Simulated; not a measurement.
# CaCo2As2: which magnetic order is lowest

Wanted: the moments of CaCo2As2 and the energy of each order that was tried.

Program: an electronic-structure code. Level of theory: LDA; plane-wave spin-polarised DFT, collinear, default PAW files, self-consistent single point. Results are calculated unless marked as measured.

Most raw output is cut from this account.

In doubt: warnings of the run leave room for a lower electronic state (step 3), so energies may not be the lowest and differences between runs may mislead.

### Step 1. The structure

The structure is tetragonal, space group I4/mmm (No. 139). Conventional cell: a = 4.009 Å, b = 4.009 Å, c = 10.094 Å, α = 90.00°, β = 90.00°, γ = 90.00°. Nearest to Ca lie 10 As at 3.15 to 3.67 Å and 8 Co at 3.22 Å. Co has 4 As at 2.31 Å and 4 Co at 2.83 Å and 4 Ca at 3.22 Å nearest. Nearest to As lie 4 Co at 2.31 Å and 5 As at 2.76 to 3.64 Å and 5 Ca at 3.15 to 3.67 Å. Farther neighbours are not listed.

### Step 2. Order 1, typed as ferro ++

The first start has every moment pointing the same way.

input.yaml

```yaml
crystal:
  lattice:
    - [-2.0043614094, 2.0043614094, 5.0470084001]
    - [2.0043614094, -2.0043614094, 5.0470084001]
    - [2.0043614094, 2.0043614094, -5.0470084001]
  atoms:
    - { symbol: Ca, position: [0.0, 0.0, 0.0] }
    - { symbol: Co, position: [0.75, 0.25, 0.5], spin: 2.0 }
    - { symbol: Co, position: [0.25, 0.75, 0.5], spin: 2.0 }
    - { symbol: As, position: [0.36348384, 0.36348384, 0.0] }
    - { symbol: As, position: [0.63651616, 0.63651616, 0.0] }
magnetization:
  spin_polarized: true
kpoints:
  mp_grid: { grid: [16, 16, 16] }
hamiltonian:
  xc: lda
scf:
  occupations: { method: fermi_dirac, width: 0.1 }
  lower_state_search: "off"
checkpoint:
  write: ground.run
  compress: false
  write_wavefunctions: false
  write_every: 100000
```

On the command line:

```
$ dft run input.yaml --threads 4 --pin off --max-ram 8192MiB --backend cpu --events-out ev --progress --plain --runs-dir out
```

Wall time 64 s (4 threads of Arm Neoverse V1, shared host); peak memory 1.7 GiB; 4.2 min of CPU time.

Site moment by atom:

```tsv
atom	site moment (μB)
Ca1	0.009
Co2	0.531
Co3	0.531
As4	0.004
As5	0.004
```

The run ends ferromagnetic, with moments up to 0.531 μB.

### Step 3. Run 2 (antiferro +−)

Now an order with opposed moments, at the same cutoff and smearing.

Changes to input.yaml since step 2:

```diff
@@ -8,3 +8,3 @@
     - { symbol: Co, position: [0.75, 0.25, 0.5], spin: 2.0 }
-    - { symbol: Co, position: [0.25, 0.75, 0.5], spin: 2.0 }
+    - { symbol: Co, position: [0.25, 0.75, 0.5], spin: -2.0 }
     - { symbol: As, position: [0.36348384, 0.36348384, 0.0] }
```

Run time: 3.2 min. Hardware: 4 threads; peak memory 1.8 GiB; 13 min of CPU time.

The site moment vanishes on all atoms.

The run ends non-magnetic by the rule used here (no moment over 0.15 μB; the largest is 0.000), 3.98 meV an atom above the first run in free energy.

### Step 4. Start 3: antiferro q=(0,0,1/2) +−−+

Wavevectors q are in fractions of the reciprocal vectors of the first cell as typed.

This order needs a doubled cell of 10 atoms.

input.yaml, the sections that differ from step 3:

```yaml
crystal:
  lattice:
    - [-2.0043614094, 2.0043614094, 5.0470084001]
    - [2.0043614094, -2.0043614094, 5.0470084001]
    - [4.0087228188, 4.0087228188, -10.0940168002]
  atoms:
    - { symbol: Ca, position: [0.0, 0.0, 0.0] }
    - { symbol: Ca, position: [0.0, 0.0, 0.5] }
    - { symbol: Co, position: [0.75, 0.25, 0.25], spin: 2.0 }
    - { symbol: Co, position: [0.75, 0.25, 0.75], spin: -2.0 }
    - { symbol: Co, position: [0.25, 0.75, 0.25], spin: -2.0 }
    - { symbol: Co, position: [0.25, 0.75, 0.75], spin: 2.0 }
    - { symbol: As, position: [0.36348384, 0.36348384, 0.0] }
    - { symbol: As, position: [0.36348384, 0.36348384, 0.5] }
    - { symbol: As, position: [0.63651616, 0.63651616, 0.0] }
    - { symbol: As, position: [0.63651616, 0.63651616, 0.5] }
kpoints:
  mp_grid: { grid: [16, 16, 8] }
# magnetization, hamiltonian, scf, checkpoint: as in step 3
```

Wall time 3.7 min (4 threads); peak memory 4.7 GiB.

Site moment by atom:

```tsv
atom	site moment (μB)
Ca1	0.000
Ca2	0.000
Co3	0.119
Co4	-0.119
Co5	-0.119
Co6	0.119
As7	0.000
As8	0.000
As9	0.000
As10	0.000
```

The run ends non-magnetic by the rule used here (no moment over 0.15 μB; the largest is 0.119), 3.97 meV an atom above the first run in free energy.

### Step 5. Run 4 (antiferro q=(0,0,1/2) +−+−)

The density is converged from the given moments; the state reached depends on that start.

The cell is doubled to 10 atoms to hold this order.

Changes to input.yaml since step 4:

```diff
@@ -10,4 +10,4 @@
     - { symbol: Co, position: [0.75, 0.25, 0.75], spin: -2.0 }
-    - { symbol: Co, position: [0.25, 0.75, 0.25], spin: -2.0 }
-    - { symbol: Co, position: [0.25, 0.75, 0.75], spin: 2.0 }
+    - { symbol: Co, position: [0.25, 0.75, 0.25], spin: 2.0 }
+    - { symbol: Co, position: [0.25, 0.75, 0.75], spin: -2.0 }
     - { symbol: As, position: [0.36348384, 0.36348384, 0.0] }
```

It took 3.6 min on 4 threads; peak memory 4.7 GiB.

The run ends non-magnetic by the rule used here (no moment over 0.15 μB; the largest is 0.118), 3.97 meV an atom above the first run in free energy.

### Step 6. Order 5, typed as antiferro q=(1/2,1/2,1/2) +−+−

A self-consistent run from these starting moments shows which magnetic state they lead to.

The cell is doubled to 10 atoms to hold this order.

This run holds the same structure in another cell (a 5.789 → 11.577 Å, b 5.789 → 10.094 Å, c 11.577 → 4.009 Å, α 139.5 → 90.0°, β 139.5 → 69.7°, γ 58.6 → 29.3°).

input.yaml, the sections that differ from step 5:

```yaml
crystal:
  lattice:
    - [-4.0087228188, 4.0087228188, 10.0940168002]
    - [0.0, 0.0, 10.0940168002]
    - [0.0, 4.0087228188, 0.0]
  atoms:
    - { symbol: Ca, position: [0.0, 0.0, 0.0] }
    - { symbol: Ca, position: [0.5, 0.0, 0.0] }
    - { symbol: Co, position: [0.0, 0.25, 0.5], spin: 2.0 }
    - { symbol: Co, position: [0.5, 0.25, 0.5], spin: -2.0 }
    - { symbol: Co, position: [0.5, 0.75, 0.5], spin: 2.0 }
    - { symbol: Co, position: [0.0, 0.75, 0.5], spin: -2.0 }
    - { symbol: As, position: [0.0, 0.36348384, 0.0] }
    - { symbol: As, position: [0.5, 0.36348384, 0.0] }
    - { symbol: As, position: [0.0, 0.63651616, 0.0] }
    - { symbol: As, position: [0.5, 0.63651616, 0.0] }
kpoints:
  mp_grid: { grid: [8, 16, 16] }
# magnetization, hamiltonian, scf, checkpoint: as in step 5
```

Run time: 1.7 min. Hardware: 4 threads; peak memory 3.2 GiB; 6.8 min of CPU time.

The run ends antiferromagnetic, with moments up to 0.499 μB, 0.610 meV an atom above the first run in free energy.

### Step 7. The states side by side

Lowest of the starts tried; no proof of the ground state; «order kept» is no where a typed moment turned over or fell under 0.15 μB. Ranking, by row:

```tsv
typed order	final state	order kept	energy over the lowest (meV an atom)	energy (meV a magnetic atom)	largest moment (μB)	net moment (μB a cell)	atoms
ferro ++	ferromagnetic	yes	0	0	0.531	1.103	5
antiferro q=(1/2,1/2,1/2) +-+-	antiferromagnetic	yes	0.61	1.524	0.499	0	10
antiferro q=(0,0,1/2) +--+	non-magnetic	no	3.973	9.932	0.119	0	10
antiferro q=(0,0,1/2) +-+-	non-magnetic	no	3.974	9.934	0.118	0	10
antiferro +-	non-magnetic	no	3.984	9.961	0	0	5
```

### Step 8. What came out

| Item | Value |
| --- | --- |
| lowest state found | ferromagnetic (typed ferro ++) |
| largest site moment in that state | 0.531 μB |
| net moment a cell in that state | 1.1 μB |
| next state | antiferromagnetic, 1.52 meV a magnetic atom higher |

**Reading.** Of the runs that finished, the ferromagnetic state from the start «ferro ++» lies lowest, with moments up to 0.531 μB, 1.5 meV a magnetic atom below the next, an antiferromagnetic state. The two lowest states lie so close that the mesh, the functional or spin–orbit coupling could swap them. 3 of 5 starts lost or turned typed moments, so their energies belong to the state reached, not the one typed. These are free energies at a smearing of 0.1 eV; extrapolated to zero width the step to the next state is 2.57 meV a magnetic atom.

What this leaves open: Only free energies at a smearing of 0.1 eV are compared; with states at the Fermi level the differences shift at zero width. Only 3 distinct end states were reached, which is no proof of the ground state: further patterns and wavevectors are not in the ranking. The cell is a computed entry of a database, at its computed volume; whether it is the phase that this substance takes at low temperature was not checked, so the results belong to this structure alone. The program's own search for lower states was off in the run that this rests on.

[Logs and program files are shortened in this print: banners, set-up blocks, solver, clock and traceback lines can be left out without a mark of their own.]

[Logs are printed without paths, hosts, clocks, repeated set-up lines and the standing remarks that a program may print on its own settings, such as how far it seeks lower states.]

[Hosts, paths, dates, database ids (printed as entryN), source tags and the programs' standing remarks are cut or masked in the printed files.]

[Where a cell is said to come from a database of computed structures, the database is the Materials Project.]
